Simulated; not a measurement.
## V_B-C_P in BP (F-43m): charge-transition levels and formation energies

Aim: at which Fermi levels does V_B-C_P in BP (F-43m) change its charge? The model is a cell of 54 host atoms with 1 site emptied and C put on another atom's site.

Program: an electronic-structure code. Level of theory: place-levels on r2SCAN runs: charge-transition levels and formation energies with image-charge correction and potential alignment at the atomic sites; PAW set soft_1. Results are calculated unless marked as measured.

In doubt: warnings of the run leave room for a lower electronic state (in some of the runs), so energies may not be the lowest and differences between runs may mislead.

## 1. Starting point

The cell holds 53 atoms: 26 B, 26 P and 1 C. Cell: a = 9.623 Å, b = 9.623 Å, c = 9.623 Å, α = 60.0°, β = 60.0°, γ = 60.0°. It derives from BP (space group F-43m). Nearest the centre at fractional (0.625, 0.292, 0.625): C22 at 0.98 Å, P24 at 2.47 Å, P40 at 2.47 Å, P28 at 2.47 Å, B41 at 2.47 Å, B45 at 2.47 Å, B29 at 2.47 Å, B5 at 3.35 Å.

As a file:

```xyz
53
Lattice="0.0000 6.8046 6.8046 6.8046 0.0000 6.8046 6.8046 6.8046 0.0000" Properties=species:S:1:pos:R:3 pbc="T T T"
B     0.0000    0.0000    0.0000
P     3.4023    3.4023    3.4023
B     2.2682    2.2682    0.0000
P     5.6705    5.6705    3.4023
B     4.5364    4.5364    0.0000
P     7.9386    7.9386    3.4023
B     2.2682    0.0000    2.2682
P     5.6705    3.4023    5.6705
B     4.5364    2.2682    2.2682
P     7.9386    5.6705    5.6705
B     6.8046    4.5364    2.2682
P    10.2068    7.9386    5.6705
B     4.5364    0.0000    4.5364
P     7.9386    3.4023    7.9386
B     6.8046    2.2682    4.5364
P    10.2068    5.6705    7.9386
B     9.0727    4.5364    4.5364
P    12.4750    7.9386    7.9386
B     0.0000    2.2682    2.2682
P     3.4023    5.6705    5.6705
B     2.2682    4.5364    2.2682
C     5.6705    7.9386    5.6705
B     4.5364    6.8046    2.2682
P     7.9386   10.2068    5.6705
B     2.2682    2.2682    4.5364
P     5.6705    5.6705    7.9386
B     4.5364    4.5364    4.5364
P     7.9386    7.9386    7.9386
B     6.8046    6.8046    4.5364
P    10.2068   10.2068    7.9386
B     4.5364    2.2682    6.8046
P     7.9386    5.6705   10.2068
B     6.8046    4.5364    6.8046
P    10.2068    7.9386   10.2068
B     9.0727    6.8046    6.8046
P    12.4750   10.2068   10.2068
B     0.0000    4.5364    4.5364
P     3.4023    7.9386    7.9386
B     2.2682    6.8046    4.5364
P     5.6705   10.2068    7.9386
B     4.5364    9.0727    4.5364
P     7.9386   12.4750    7.9386
B     2.2682    4.5364    6.8046
P     5.6705    7.9386   10.2068
B     4.5364    6.8046    6.8046
P     7.9386   10.2068   10.2068
P    10.2068   12.4750   10.2068
B     4.5364    4.5364    9.0727
P     7.9386    7.9386   12.4750
B     6.8046    6.8046    9.0727
P    10.2068   10.2068   12.4750
B     9.0727    9.0727    9.0727
P    12.4750   12.4750   12.4750
```

Known beforehand: the electronic dielectric constant, 9.31, and the static one, 9.42, computed on the host (DFPT, PBEsol, on the r2SCAN cell), and a cell off the functional's own equilibrium shifts the ionic part.

The cell's shortest repeat is 9.6 Å.

## 2. The runs of each charge state

A transition level is the Fermi level at which two charge states cost the same, so each charge needs its own total energy, at its own relaxed structure.

Each atom starts 0.05 Å or so off its site in a random direction: a symmetric start keeps its symmetry, and would miss off-centre moves and Jahn–Teller distortions. Forces are taken on a 2×2×2 shifted mesh. The cell holds 3 electrons more than the neutral one, with a uniform background that keeps it neutral on the whole. The electron count is odd, so at least one spin is unpaired; this run locks the moment at 1 μB.

The sampling was tested on the host first: at the k-points planned (1x1x1 shifted 0.25 0.25 0.25) its energy lies 0.152 eV an atom from the dense-mesh value, so the final energies take a denser sampling.

One of the inputs; charge, spin and start change from state to state.

Input file qm3_M1.relax/input.yaml:

```yaml
crystal:
  lattice:
    - [0.0, 2.26818541, 2.26818541]
    - [2.26818541, 0.0, 2.26818541]
    - [2.26818541, 2.26818541, 0.0]
  atoms:
    - { symbol: B, position: [0.0, 0.0, 0.0] }
    - { symbol: P, position: [0.75, 0.75, 0.75] }
  supercell: [3, 3, 3]
  defects: [{ vacancy: 46 }, { substitution: { at: 21, symbol: C } }]
total_charge: -3
basis:
  ecutwfc: 500
  xc_grid: 2
hamiltonian:
  xc: r2scan
  pseudopotentials: { kind: paw, paw: { folder: soft_1 } }
kpoints:
  mp_grid: { grid: [2, 2, 2], shift: [0.5, 0.5, 0.5] }
magnetization:
  spin_polarized: true
  initial_magnetization: 1
  spin_locking: { lock_magnetization: hard }
scf:
  occupations: { method: fixed }
  max_iter: 100
output:
  forces: true
  charged_corrections:
    epsilon: 9.31
    static_epsilon: 9.42
    defect_position: [0.625, 0.291667, 0.625]
relax:
  f_tol: 0.02
  max_steps: 80
  random_displacement: { amplitude: 0.05, seed: 1899 }
checkpoint:
  write: "../qm3_M1.relax.run"
  compress: false
  write_wavefunctions: true
  write_every: 100000
```

Launch:

```bash
> dft run input.yaml --threads 4 --pin off --max-ram 7536MiB --backend cpu --events-out ev --progress --plain --runs-dir out
```

The run of this state that the levels use, under r2SCAN:

Input file qm3_M1.point/input.yaml:

```yaml
crystal:
  checkpoint: "../qm3_M1.relax.run"
  host: checkpoint
total_charge: -3
basis:
  ecutwfc: 500
  xc_grid: 2
hamiltonian:
  xc: r2scan
  pseudopotentials: { kind: paw, paw: { folder: soft_1 } }
kpoints:
  mp_grid: { grid: [2, 2, 2], shift: [0.5, 0.5, 0.5] }
magnetization:
  spin_polarized: true
  initial_magnetization: 1
  spin_locking: { lock_magnetization: hard }
scf:
  occupations: { method: fixed }
  max_iter: 100
output:
  forces: true
  eigenvalues: true
  charged_corrections:
    epsilon: 9.31
    static_epsilon: 9.42
    defect_position: [0.625, 0.291667, 0.625]
  eigenstates: { localisation: true }
  populations: true
  efg: {}
  band_densities: [{ bands: [v1, v1] }, { bands: [c1, c1] }]
  write_density: true
  write_potential: true
  volumetric_format: npy
  elf: true
checkpoint:
  read: "../qm3_M1.relax.run"
  write: "../qm3_M1.point.run"
  compress: false
  write_wavefunctions: false
  write_every: 100000
```

Relaxations under r2SCAN at a 2×2×2 shifted mesh; times on 4 threads of Arm Neoverse V2, shared host:

| charge | moment (μB) | occupations | outcome | steps | largest displacement against the far atoms (Å) | time |
| --- | --- | --- | --- | --- | --- | --- |
| −3 | 1 | fixed | converged | 7 | 0.41 | 5.7 min |
| −2 | 0 | fixed | converged | 10 | 0.44 | 5 min |
| −2 | 2 | fixed | converged | 10 | 0.41 | 8.9 min |
| −1 | 1 | fixed | converged | 7 | 0.44 | 5.7 min |
| 0 | 0 | fixed | converged | 5 | 0.45 | 1.8 min |
| 0 | 2 | fixed | converged | 10 | 0.45 | 7.7 min |
| +1 | 1 | fixed | converged | 6 | 0.45 | 5.2 min |

Single points under r2SCAN at a 2×2×2 shifted mesh; times on 4 threads of Arm Neoverse V2, shared host:

| charge | moment (μB) | occupations | outcome | time |
| --- | --- | --- | --- | --- |
| −3 | 1 | fixed | converged | 62 s |
| −2 | 0 | fixed | converged | 1.8 min |
| −2 | 2 | fixed | converged | 41 s |
| −1 | 1 | fixed | converged | 52 s |
| 0 | 0 | fixed | converged | 20 s |
| 0 | 2 | fixed | converged | 46 s |
| +1 | 1 | fixed | converged | 45 s |

Distances (Å) from the ideal centre to the nearest atoms after relaxation with r2SCAN:

```
charge  moment (μB)      1.      2.      3.      4.      5.      6.
    −3            1  C 1.39  B 2.28  B 2.28  B 2.29  P 2.42  P 2.42
    −2            0  C 1.42  B 2.27  B 2.27  B 2.28  P 2.45  P 2.45
    −2            2  C 1.39  B 2.28  B 2.29  B 2.29  P 2.46  P 2.46
    −1            1  C 1.43  B 2.29  B 2.29  B 2.29  P 2.48  P 2.48
     0            0  C 1.43  B 2.27  B 2.28  B 2.29  P 2.53  P 2.53
     0            2  C 1.42  B 2.28  B 2.28  B 2.28  P 2.52  P 2.53
    +1            1  C 1.44  B 2.29  B 2.29  B 2.29  P 2.56  P 2.56
```

## 3. place-levels, r2SCAN

A charged cell interacts with its images and the background, and its potential has another zero than the host's. place-levels removes the first by a point-charge model, screened by the static dielectric constant since the ions have relaxed around the charge, and the second by comparing potentials at atoms far from the defect.

The host is a run of the defect-free crystal in the same cutoffs, grids and k-points, so that basis and sampling errors cancel in part in the differences. The host is run in a cell of 2 atoms on a matching mesh. Its band edges are searched through the zone by a band path, so the gap is smaller than, or equal to, that on the mesh. Chemical potentials are energies per atom of B (alpha-rhombohedral (B12)), P (black phosphorus) and C (diamond), run with the same functional and cutoff. Carbon is taken as diamond, which semilocal functionals can put about 0.1 eV an atom over graphite.

Input file levels.point.yaml:

```yaml
host:
  run: host.point.run
states: [qm3_M1.point.run, qm2.point.run, qm2_M2.point.run, qm1_M1.point.run, q0.point.run, q0_M2.point.run, qp1_M1.point.run]
geometry_from:
  qm3_M1.point.run: qm3_M1.relax.run
  qm2.point.run: qm2.relax.run
  qm2_M2.point.run: qm2_M2.relax.run
  qm1_M1.point.run: qm1_M1.relax.run
  q0.point.run: q0.relax.run
  q0_M2.point.run: q0_M2.relax.run
  qp1_M1.point.run: qp1_M1.relax.run
  host.point.run: host.relax.run
chemical_potentials:
  B:
    energy: -156.554104
    dataset: <sha256 of the dataset>
  P:
    energy: -759.166194
    dataset: "<sha256 of the dataset>"
  C:
    energy: -251.553391
    dataset: "<sha256 of the dataset>"
epsilon: 9.31
static_epsilon: 9.42
vertical:
  - { from: qm2_M2.point.run, to: qm2_M2.point_neutral.run }
  - { from: qm1_M1.point.run, to: qm1_M1.point_neutral.run }
  - { from: qp1_M1.point.run, to: qp1_M1.point_neutral.run }
```

Launch:

```bash
> dft place-levels levels.point.yaml -- --threads 4 --pin off --max-ram 7536MiB
```

Numbers of over 12 decimals in the logs are rounded to 6 here.

Log:

```text
[... repeated set-up lines and file paths are left out, and long positions are rounded to six places ...]
(+1/0) 0.067 eV beneath the valence edge (-0.310 eV without the band-filling correction), in the valence band
(0/-1) 0.762 eV above the valence edge, 0.645 eV under the conduction edge
(-1/-2) 1.489 eV above the valence edge, in the conduction band; not on the lower envelope
(-2/-3) 1.407 eV above the valence edge (+2.176 eV without the band-filling correction), 0.000 eV under the conduction edge; not on the lower envelope
(-1/-3) 1.448 eV above the valence edge (+1.833 eV without the band-filling correction), in the conduction band: charges between them are lowest nowhere
formation energy of charge +1: +5.599 eV with the Fermi level at the valence edge
formation energy of charge 0: +5.533 eV with the Fermi level at the valence edge
formation energy of charge -1: +6.295 eV with the Fermi level at the valence edge
formation energy of charge -2: +7.784 eV with the Fermi level at the valence edge
formation energy of charge -3: +9.191 eV with the Fermi level at the valence edge
vertical -2 to 0: no energy, since no alignment is typed
  the change from vertical[0].from (qm2_M2.point.run) to vertical[0].to (qm2_M2.point_neutral.run): by its potential at epsilon 9.31 it stands at 0.610 0.287 0.613, with an rms radius of about 2.6 Å (1.4 1.6 1.5 Å across the planes of the cell's vectors); [...]
vertical -1 to 0: no energy, since no alignment is typed
  the change from vertical[1].from (qm1_M1.point.run) to vertical[1].to (qm1_M1.point_neutral.run): by its potential at epsilon 9.31 it stands at 0.641 0.308 0.642, with an rms radius of about 3.0 Å (1.7 1.7 1.7 Å across the planes of the cell's vectors); [...]
vertical +1 to 0: no energy, since no alignment is typed
[...]
charge -2: states[1] (qm2.point.run) stands 0.183 eV higher, with a moment of 0.00 μB against 2.00
  of states[6] (qp1_M1.point.run): it parts from the run at its places by a charge that spreads by about 1.6 Å along one vector (1.4 Å or more is wide), by its potential at epsilon 9.31, taken for that of held ions (one typed too small widens it), where the [...]
  of states[4] (q0.point.run): its alignment with the host at atomic sites is doubtful: the mean over the far sites moves by -0.0951 eV from their farther parts to their nearer, more than 0.05 eV. [...]
  of states[3] (qm1_M1.point.run): it parts from the run at its places by a charge that spreads by about 1.7 Å along one vector (1.4 Å or more is wide), by its potential at epsilon 9.31, taken for that of held ions (one typed too small widens it), where the [...]
  of states[2] (qm2_M2.point.run): it parts from the run at its places by a charge that spreads by about 1.6 Å along one vector (1.4 Å or more is wide), by its potential at epsilon 9.31, taken for that of held ions (one typed too small widens it), where the [...]
  of states[0] (qm3_M1.point.run): how wide its charge is, is not read beside other atoms or cores, and a band state would take no correction. [...]
  of states[5] (q0_M2.point.run): its alignment with the host at atomic sites is doubtful: the mean over the far sites moves by -0.0805 eV from their farther parts to their nearer, more than 0.05 eV. [...]
  of states[1] (qm2.point.run): how wide its charge is, is not read beside other atoms or cores, and a band state would take no correction. [...]
  of vertical[0].from (qm2_M2.point.run): band_overlap_at_count; stability_check_not_made; of the run under geometry_from: band_overlap_at_count; [...]
  of vertical[0].to (qm2_M2.point_neutral.run): band_overlap_at_count
  of vertical[1].from (qm1_M1.point.run): stability_check_not_made; [...]
  of vertical[1].to (qm1_M1.point_neutral.run): band_overlap_at_count
  of vertical[2].from (qp1_M1.point.run): stability_check_not_made; [...]
  of vertical[2].to (qp1_M1.point_neutral.run): band_overlap_at_count
```

Wall time 0.45 s (4 threads of Arm Neoverse V2, shared host).

Levels between the charges placed, in eV above the valence top:

```csv
,gap (eV),(+1/0),(0/−1),(−1/−2),(−2/−3)
r2SCAN,1.41,-0.07,0.76,1.49,1.41
```

Corrections by state:

```
charge  moment (μB)  image terms and alignment (eV)  band filling (eV)  ε used  over the lowest of its charge, as the program ranks them, band filling apart (eV)
    +1          1.0                          -0.263             -0.244    9.42                                                                              0.000
     0          0.0                           0.000                  -       -                                                                              0.000
    −1          1.0                           0.647                  -    9.42                                                                              0.000
    −2          2.0                           1.744                  -    9.42                                                                              0.000
    −3          1.0                           3.260             -0.769    9.42                                                                              0.000
     0          2.0                           0.000                  -       -                                                                              0.506
    −2          0.0                           1.739                  -    9.42                                                                              0.183
```

The charged structures listed were also run neutral, and place-levels reads from each pair, by the potential or the spins, how wide the charge is by which they differ; that can be the carrier of either run.

```csv
charge,rms radius (Å),spread where it is widest against the cell (Å),wide from (Å),reading
+1,2.8,1.60,1.36,wide
−1,3.0,1.74,1.36,wide
−2,2.6,1.62,1.36,wide
```

The neutral runs of these pairs need not share the spin of the lowest neutral state, and very wide values only mean spread over the cell.

From the program's caveats on the states, each cut to its opening words:

- charge +1 (1 μB), −2 (2 μB): it parts from the run at its places by a charge that spreads by about 1.6 Å along one vector (1.4 Å or more is wide), by its potential at epsilon 9.31, taken [...]
- charge +1 (1 μB): a band-filling correction moves a carrier to the host's band edge, which changes its energy by -0.244 eV
- charge +1 (1 μB): its alignment with the host at atomic sites is doubtful: the mean over the far sites moves by -0.1158 eV from their farther parts to their nearer, more than [...]
- charge +1 (1 μB), −1 (1 μB), −2 (2 μB), −3 (1 μB), 0 (2 μB): flagged: stability check not made
- charge 0: its alignment with the host at atomic sites is doubtful: the mean over the far sites moves by -0.0951 eV from their farther parts to their nearer, more than [...]
- charge 0, −2 (2 μB), −2: filled levels lie above empty ones at the fixed electron count
- charge −1 (1 μB): it parts from the run at its places by a charge that spreads by about 1.7 Å along one vector (1.4 Å or more is wide), by its potential at epsilon 9.31, taken [...]
- charge −1 (1 μB): its alignment with the host at atomic sites is doubtful: the mean over the far sites moves by -0.0527 eV from their farther parts to their nearer, more than [...]
- charge −1 (1 μB): the far atoms show a dipole or second moment of the defect's charge, for which the correction takes or leaves out 0.117 eV: further moments aren't read, and [...]
- charge −2 (2 μB): the far atoms show a dipole or second moment of the defect's charge, for which the correction takes or leaves out 0.221 eV: further moments aren't read, and [...]
- charge −3 (1 μB), −2: how wide its charge is, is not read beside other atoms or cores, and a band state would take no correction
- charge −3 (1 μB): a band-filling correction moves a carrier to the host's band edge, which changes its energy by -0.769 eV
- charge −3 (1 μB): the far atoms show a dipole or second moment of the defect's charge, for which the correction takes or leaves out 0.671 eV: further moments aren't read, and [...]
- charge 0 (2 μB): its alignment with the host at atomic sites is doubtful: the mean over the far sites moves by -0.0805 eV from their farther parts to their nearer, more than [...]

Chemical potentials of the elements' reference phases, run alike. Formation energies (elemental references), with the Fermi level at the valence top and at the conduction bottom (gap 1.41 eV):

| charge | at valence top (eV) | at conduction bottom (eV) | correction included (eV) |
| --- | --- | --- | --- |
| +1 | 5.60 | 7.01 | -0.51 |
| 0 | 5.53 | 5.53 | 0.00 |
| −1 | 6.29 | 4.89 | 0.65 |
| −2 | 7.78 | 4.97 | 1.74 |
| −3 | 9.19 | 4.97 | 2.49 |

```tsv
Fermi level (eV)	lowest formation energy (eV)
0.00	5.53
0.13	5.53
0.26	5.53
0.38	5.53
0.51	5.53
0.64	5.53
0.77	5.53
0.90	5.40
1.02	5.27
1.15	5.14
1.28	5.02
1.41	4.89
```

## 4. What came out

| Quantity | Value |
| --- | --- |
| gap of the host | 1.41 eV (r2SCAN) |
| level (plus 1/0) | 0.07 eV below the valence top (-0.31 eV above the valence top without the band-filling term) |
| level (0/minus 1) | 0.76 eV above the valence top |
| level (minus 1/minus 2) | 1.49 eV above the valence top, past the conduction bottom, not a change between lowest states |
| level (minus 2/minus 3) | 1.41 eV above the valence top, at the conduction bottom, not a change between lowest states (2.18 eV above the valence top without the band-filling term) |
| lowest of the charges placed, just above the valence top (0.02 eV) | 0 |
| lowest of the charges placed, just below the conduction bottom (0.02 eV) | −1 |
| lowest formation energy at mid-gap of the charges run, elemental references | 5.53 eV |

**Reading.** Of the charges placed (−3, −2, −1, 0 and +1), the lowest changes at 0.76 eV (0/−1) above the valence top, in a gap of 1.41 eV. (0/−1) lies nearer to a band edge than the share of the finite-size correction in it (0.65 eV), and that correction holds for a localised charge alone. (−1/−2) lies 0.08 eV from a band edge, less than the doubt on such levels. States placed: +1 at 1 μB; 0 at 0 μB and 2 μB; −1 at 1 μB; −2 at 2 μB and 0 μB; −3 at 1 μB. Other spin states or structures, where not listed, weren't placed. The program finds carriers beyond a band edge of the host and adds a band-filling term at charge −3 (-0.77 eV) and +1 (-0.24 eV); steps to such a charge show no bound level, and a defect level inside a band would be read the same way. Corrections reach 3.3 eV, so the cell is small for these charges and their levels are rough. C is taken at its element; compounds, which aren't counted here, bound the chemical potentials and would shift these formation energies. The program doubts the alignment of potentials for at least one state, a sign that the cell is small. What this leaves open: r2SCAN makes the gap too small and tends to spread out bound carriers.

[Logs are printed without paths, hosts, clocks, repeated set-up lines and the standing remarks that a program may print on its own settings, such as how far it seeks lower states.]

[Hosts, paths, dates, database ids (printed as entryN), source tags and the programs' standing remarks are cut or masked in the printed files.]

[Where a table of states has a column of steps, it counts the stored structures, which are thinned; the runs took as many ionic steps or more.]

[A defect's name tells the site on which it was built; relaxed atoms can leave that site.]

[For some hosts the program warned that the k-mesh of the response run may be too coarse for force constants and the static dielectric constant; such warnings are not shown here.]
